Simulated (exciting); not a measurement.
**Core excitons at the Hf L₃ edge of SrHfO3**

Aim: the Hf L₃ absorption edge of SrHfO3 with the electron–hole interaction treated explicitly, and what each term of the kernel does.

Program: exciting sodium. Level of theory: X-ray absorption, core-level Bethe-Salpeter equation, exchange and statically screened direct term, Tamm-Dancoff, all-electron LAPW+lo LDA. Results are calculated unless marked as measured.

## 1. The starting structure

Symmetry: I4/mcm, No. 140, tetragonal system. Conventional cell: a = 5.728 Å, b = 5.728 Å, c = 8.266 Å, α = 90.00°, β = 90.00°, γ = 90.00°. Nearest to Hf lie 6 O at 2.07 Å. Nearest to Sr lie 12 O at 2.62 to 3.20 Å. Nearest to O lie 2 Hf at 2.07 Å and 4 Sr at 2.86 Å. O has 2 Hf at 2.07 Å and 4 Sr at 2.62 to 3.20 Å nearest. Farther neighbours and most contacts between anions are not listed.

As a file:

```xyz
10
Lattice="-2.8640 2.8640 4.1329 2.8640 -2.8640 4.1329 2.8640 2.8640 -4.1329" Properties=species:S:1:pos:R:3 pbc="T T T"
Hf    0.0000    0.0000    0.0000
Hf    0.0000    0.0000    4.1329
Sr    0.0000    2.8640    2.0665
Sr    2.8640    0.0000    2.0665
O     0.0000    0.0000    2.0665
O     0.0000    0.0000    6.1994
O     1.7275   -1.1365    4.1329
O     1.1365    1.7275    4.1329
O     1.7275    1.1365    0.0000
O     1.1365    4.0005    0.0000
```

Differences between curves are given as r.m.s. difference over r.m.s. height.

## 2. Ground state

The species files are the program's own, with muffin-tin radii set in the input.

File input.xml:

```
<input>
  <title>SrHfO3</title>
  <structure speciespath="." autormt="false" epslat="1.0e-5">
    <crystal>
      <basevect>-5.4121543227 5.4121543227 7.8101171670</basevect>
      <basevect>5.4121543227 -5.4121543227 7.8101171670</basevect>
      <basevect>5.4121543227 5.4121543227 -7.8101171670</basevect>
    </crystal>
    <species speciesfile="Hf.xml" rmt="2.196">
      <atom coord="0.0000000000 0.0000000000 0.0000000000"/>
      <atom coord="0.5000000000 0.5000000000 0.0000000000"/>
    </species>
    <species speciesfile="Sr.xml" rmt="2.415">
      <atom coord="0.7500000000 0.2500000000 0.5000000000"/>
      <atom coord="0.2500000000 0.7500000000 0.5000000000"/>
    </species>
    <species speciesfile="O.xml" rmt="1.592">
      <atom coord="0.2500000000 0.2500000000 0.0000000000"/>
      <atom coord="0.7500000000 0.7500000000 0.0000000000"/>
      <atom coord="0.3015874300 0.8015874300 0.1031748600"/>
      <atom coord="0.8015874300 0.6984125700 0.5000000000"/>
      <atom coord="0.1984125700 0.3015874300 0.5000000000"/>
      <atom coord="0.6984125700 0.1984125700 0.8968251400"/>
    </species>
  </structure>
  <groundstate do="fromscratch" xctype="LDA_PW" ngridk="3 3 4" rgkmax="6.5" gmaxvr="14" nempty="8" swidth="0.001" maxscl="100" epsengy="1e-5"/>
</input>
```

Launch:

```console
$ OMP_NUM_THREADS=1 mpirun -n 2 exciting
```

Numbers of over 12 decimals in the logs are rounded to 6 here.

The log of the run:

```text
EXCITING SODIUM started
********************************************************************************
* Ground-state run starting from atomic densities                              *
********************************************************************************
+ Starting initialization                                                      +
[... lattice and species ...]
 Spin treatment                             :    spin-unpolarised
 Number of Bravais lattice symmetries       :      16
[...]
+ Self-consistent loop stopped                                                 +
 STATE.OUT is written
********************************************************************************
* Groundstate module stopped                                                   *
********************************************************************************
 Total time spent (seconds)                 :       638.17
- CAUTION! Warnings have been written in file WARNING.OUT !                    -
| EXCITING SODIUM stopped                                                      =
[key lines of the parts left out:]
Total energy                               :    -36979.69600256
Fermi energy                               :         0.28545994
```

Elapsed: 11 min, on 2 MPI ranks of Intel Xeon at 2.50GHz (Skylake/Cascade Lake), shared host.

The warnings file holds hints only, no warning.

The mesh shows a gap of 3.99 eV. Core levels (Dirac, from the valence top):

```
atom  level  energy (eV)
  Hf  3s1/2      -2529.0
  Hf  3p1/2      -2308.2
  Hf  3p3/2      -2053.1
  Hf  3d3/2      -1678.3
  Hf  3d5/2      -1622.6
  Hf  4s1/2       -502.7
  Hf  4p1/2       -412.3
  Hf  4p3/2       -353.7
  Hf  4d3/2       -204.8
  Hf  4d5/2       -194.1
```

## 3. A richer basis for the empty states

Each species file gets more local orbitals, built from u and its energy derivative at 0.15 Ha and u at 0.9 Ha.

input.xml is that of step 2.

File SPECIES.xml, added lines:

```
<lo l="L">  <!-- L = 0, 1, 2, and 3 from Cs on -->
  <wf matchingOrder="0" trialEnergy="0.1500" searchE="false"/>
  <wf matchingOrder="1" trialEnergy="0.1500" searchE="false"/>
  <wf matchingOrder="0" trialEnergy="0.9000" searchE="false"/>
</lo>
```

Launch:

```console
$ OMP_NUM_THREADS=1 mpirun -n 2 exciting
```

The log of the run:

```text
EXCITING SODIUM started
********************************************************************************
* Ground-state run starting from atomic densities                              *
********************************************************************************
+ Starting initialization                                                      +
[... lattice and species ...]
 Spin treatment                             :    spin-unpolarised
 Number of Bravais lattice symmetries       :      16
[...]
+ Self-consistent loop stopped                                                 +
 STATE.OUT is written
********************************************************************************
* Groundstate module stopped                                                   *
********************************************************************************
 Total time spent (seconds)                 :       885.63
- CAUTION! Warnings have been written in file WARNING.OUT !                    -
| EXCITING SODIUM stopped                                                      =
[key lines of the parts left out:]
Total energy                               :    -36979.69862542
Fermi energy                               :         0.28570462
```

Elapsed: 15 min, on 2 MPI ranks.

Against the first ground state the total energy moves by -7 meV an atom and the gap by 0.00 eV.

## 4. Screening, kernels and BSE for Hf atom 1

The absorber has 6 O at 2.07 Å (octahedral, site symmetry 4/m).

Edit input.xml of step 3 so:

```diff
@@ -25,3 +25,19 @@
   </structure>
-  <groundstate do="fromscratch" xctype="LDA_PW" ngridk="3 3 4" rgkmax="6.5" gmaxvr="14" nempty="8" swidth="0.001" maxscl="100" epsengy="1e-5"/>
+  <groundstate do="skip" xctype="LDA_PW" ngridk="3 3 4" rgkmax="6.5" gmaxvr="14" nempty="8" swidth="0.001" maxscl="100" epsengy="1e-5"/>
+  <xs xstype="BSE" ngridk="2 2 3" ngridq="2 2 3" vkloff="0.097 0.273 0.493" rgkmax="6.5" nempty="69" gqmax="3" lmaxapwwf="5" lmaxemat="3" broad="0.08820" tevout="true">
+    <energywindow intv="346.620 348.237" points="439"/>
+    <screening screentype="full" nempty="101"/>
+    <BSE xas="true" xasspecies="1" xasatom="1" xasedge="L3" bsetype="singlet" nstlxas="1 65"/>
+    <qpointset>
+      <qpoint>0 0 0</qpoint>
+    </qpointset>
+    <plan>
+      <doonly task="xsgeneigvec"/>
+      <doonly task="writepmatxs"/>
+      <doonly task="scrgeneigvec"/>
+      <doonly task="scrwritepmat"/>
+      <doonly task="screen"/>
+      <doonly task="scrcoulint"/>
+    </plan>
+  </xs>
 </input>
```

File input.xml for the exchange start (cutoff and plan only):

```
  gqmax="2"
  <plan>
    <doonly task="exccoulint"/>
  </plan>
```

File input.xml for the last start (plan only):

```
  <plan>
    <doonly task="bse"/>
  </plan>
```

Launch:

```console
$ OMP_NUM_THREADS=1 mpirun -n 2 exciting
$ OMP_NUM_THREADS=1 mpirun -n 2 exciting
$ OMP_NUM_THREADS=2 exciting
```

The log of the run:

```text
| EXCITING SODIUM started for task xsgeneigvec ( 301)                          =
One-shot GS runs for BSE calculations
One-shot GS runs for k+qmt/2 grids
Info(xsgeneigvec): Generating eigenvectors for Q-point      1
Info(xsgeneigvec): Generation of eigenvectors finished
| EXCITING SODIUM started for task writepmatxs ( 320)                          =
Info(writepmatxs): Momentum matrix elements finished
| EXCITING SODIUM started for task scrgeneigvec ( 401)                         =
One-shot GS runs for BSE calculations
One-shot GS runs for k+qmt/2 grids
[...]
Info(setup_bse_block): Setting up RR part of hamiltonian
Info(setup_bse_block): Singlet spin state
Info(bse): Diagonalizing RR Hamiltonian (TDA)
Info(bse): Invoking Lapack routine ZHEEVR
      3120 eigen solutions found in the interval:
         i1=       1 i2=    3120
Info(bse): Writing excition energies and oscillator strengths to text file.
Info(makespectrum_dist): Making spectrum using formula for coupling with time reversed AR basis.
Info(makespectrum_dist): Using formalism for vanishing momentum transfer.
Info(writederived): Writing quantities derived from the macroscopic dielectric function.
Info(bselauncher): Spectrum finished for iqmt=  1
Info(bselauncher): All done for BSE type singlet
```

The job ended after 64 min (2 MPI ranks).

Wall time by task: xsgeneigvec 51 s, writepmatxs 40 s, scrgeneigvec 40 s, scrwritepmat 25 s, screen 13 min, scrcoulint 12 min, exccoulint 36 min, bse 67 s.

The Hf L₃ spectrum of Hf atom 1 (energy from the Kohn–Sham onset, core level to the lowest empty state found on the meshes used, 9444.00 eV; the ground-state mesh sets it, and the shifted mesh has its lowest transition 0.22 eV above it; Im ε scaled to the maximum of the singlet run; cut below the end of the band set):

```
E (eV)  Im ε
 -11.5  0.07
 -11.0  0.08
 -10.5  0.09
 -10.0  0.10
  -9.5  0.11
  -9.0  0.12
  -8.5  0.13
  -8.0  0.15
  -7.5  0.17
  -7.0  0.20
  -6.5  0.23
  -6.0  0.27
  -5.5  0.32
  -5.0  0.38
  -4.5  0.46
  -4.0  0.55
  -3.5  0.67
  -3.0  0.79
  -2.5  0.90
  -2.0  0.98
  -1.5  1.00
  -1.0  0.98
  -0.5  0.95
   0.0  0.93
   0.5  0.93
   1.0  0.95
   1.5  0.96
   2.0  0.95
   2.5  0.91
   3.0  0.85
   3.5  0.77
   4.0  0.68
   4.5  0.60
   5.0  0.53
   5.5  0.47
   6.0  0.42
   6.5  0.39
   7.0  0.35
   7.5  0.33
   8.0  0.31
   8.5  0.29
   9.0  0.27
   9.5  0.26
  10.0  0.24
  10.5  0.23
  11.0  0.23
  11.5  0.22
  12.0  0.22
  12.5  0.22
  13.0  0.22
  13.5  0.22
  14.0  0.22
  14.5  0.22
  15.0  0.21
  15.5  0.21
  16.0  0.21
  16.5  0.21
  17.0  0.20
  17.5  0.20
  18.0  0.20
  18.5  0.19
  19.0  0.19
  19.5  0.18
  20.0  0.18
  20.5  0.17
  21.0  0.16
  21.5  0.15
  22.0  0.14
  22.5  0.13
```

Maxima (height): -1.6 eV (1.00) and 1.6 eV (0.96).

The Hamiltonian has 3120 rows. The lowest groups of eigenvalues and the brightest ones, on the scale above (the program counts from the shifted mesh's onset, 0.22 eV higher). Core spinors bring spin-forbidden partners, so dark means forbidden by spin or by symmetry, and the shifted mesh splits states that symmetry would keep together:

```
energy (eV)  states within 10 meV  relative strength
     -2.000                     4               1.00
     -1.971                     4               0.93
     -1.849                     4               0.99
     -0.265                     4              0.016
     -0.226                     4              0.016
     -0.085                     4              0.021
      1.935                     4               0.12
      2.035                     4               0.14
      2.128                     4               0.15
      2.433                     8               0.14
```

## 5. Independent particles

Edit input.xml of step 4 so:

```diff
@@ -29,3 +29,3 @@
     <screening screentype="full" nempty="101"/>
-    <BSE xas="true" xasspecies="1" xasatom="1" xasedge="L3" bsetype="singlet" nstlxas="1 65"/>
+    <BSE xas="true" xasspecies="1" xasatom="1" xasedge="L3" bsetype="IP" nstlxas="1 65"/>
     <qpointset>
@@ -34,8 +34,3 @@
     <plan>
-      <doonly task="xsgeneigvec"/>
-      <doonly task="writepmatxs"/>
-      <doonly task="scrgeneigvec"/>
-      <doonly task="scrwritepmat"/>
-      <doonly task="screen"/>
-      <doonly task="scrcoulint"/>
+      <doonly task="bse"/>
     </plan>
```

Launch:

```console
$ OMP_NUM_THREADS=2 exciting
```

The log of the run:

```text
| EXCITING SODIUM started for task bse ( 445)                                  =
Info(bselauncher): Init time:    4.678123
Info(bselauncher): Setting up and diagonalizing BSE Hamiltonian.
Info(bselauncher): Using momentum transfer vectors from list :   1 to  1
Info(bselauncher): Distributing qmt-points over   1 processes.
Info(bselauncher): BSE type: IP
Info(bselauncher): Momentum transfer list index: iqmt=  1
Info(bselauncher): Momentum transfer: vqmtl=   0.000   0.000   0.000
Info(bse): Inspecting occupations...
Info(setranges_modxs): Number of non-reduced k-points:       12
[...]
highest unoccupied state: 119
  Opening gap with a scissor of:      0.000/H      0.000/eV
Info(select_transitions): Number of participating transitions:    3120
Info(bse): Selecting transitions...
Info(bse):bsegap (eV):  9444.227934
Info(bse): IP requested, nothing much to do
Info(bse): Writing excition energies and oscillator strengths to text file.
Info(makespectrum_dist): Making spectrum using formula for coupling with time reversed AR basis.
Info(makespectrum_dist): Using formalism for vanishing momentum transfer.
Info(writederived): Writing quantities derived from the macroscopic dielectric function.
Info(bselauncher): Spectrum finished for iqmt=  1
Info(bselauncher): All done for BSE type IP
```

Run time: 6 s. Hardware: 2 threads.

Maxima (height): 5.9 eV (0.84). Against the singlet run the r.m.s. difference is 62 %. Moving the earlier curve by +4.8 eV leaves 14 %. The highest maximum lies at 5.9 eV (0.84), against -1.6 eV (1.00).

## 6. Exchange alone

Edit input.xml of step 5 so:

```diff
@@ -29,3 +29,3 @@
     <screening screentype="full" nempty="101"/>
-    <BSE xas="true" xasspecies="1" xasatom="1" xasedge="L3" bsetype="IP" nstlxas="1 65"/>
+    <BSE xas="true" xasspecies="1" xasatom="1" xasedge="L3" bsetype="RPA" nstlxas="1 65"/>
     <qpointset>
```

Launch:

```console
$ OMP_NUM_THREADS=2 exciting
```

The log of the run:

```text
| EXCITING SODIUM started for task bse ( 445)                                  =
Info(bselauncher): Init time:    4.884297
Info(bselauncher): Setting up and diagonalizing BSE Hamiltonian.
Info(bselauncher): Using momentum transfer vectors from list :   1 to  1
Info(bselauncher): Distributing qmt-points over   1 processes.
Info(bselauncher): BSE type: RPA
Info(bselauncher): Momentum transfer list index: iqmt=  1
Info(bselauncher): Momentum transfer: vqmtl=   0.000   0.000   0.000
Info(bse): Inspecting occupations...
Info(setranges_modxs): Number of non-reduced k-points:       12
[...]
Info(setup_bse_block): Setting up RR part of hamiltonian
Info(setup_bse_block): Using RPA approximation
Info(bse): Diagonalizing RR Hamiltonian (TDA)
Info(bse): Invoking Lapack routine ZHEEVR
      3120 eigen solutions found in the interval:
         i1=       1 i2=    3120
Info(bse): Writing excition energies and oscillator strengths to text file.
Info(makespectrum_dist): Making spectrum using formula for coupling with time reversed AR basis.
Info(makespectrum_dist): Using formalism for vanishing momentum transfer.
Info(writederived): Writing quantities derived from the macroscopic dielectric function.
Info(bselauncher): Spectrum finished for iqmt=  1
Info(bselauncher): All done for BSE type RPA
```

It took 69 s on 2 threads.

Maxima (height): 5.9 eV (0.84). The spectrum is that of the independent-particle run within 1 %.

[end of part 1 of 2]

[Banner, clock and machine lines of the logs are left out without a mark of their own.]

[Logs are printed without paths, hosts, clocks, repeated set-up lines and the standing remarks that a program may print on its own settings, such as how far it seeks lower states.]

[Hosts, paths, dates, database ids (printed as entryN), source tags and the programs' standing remarks are cut or masked in the printed files.]
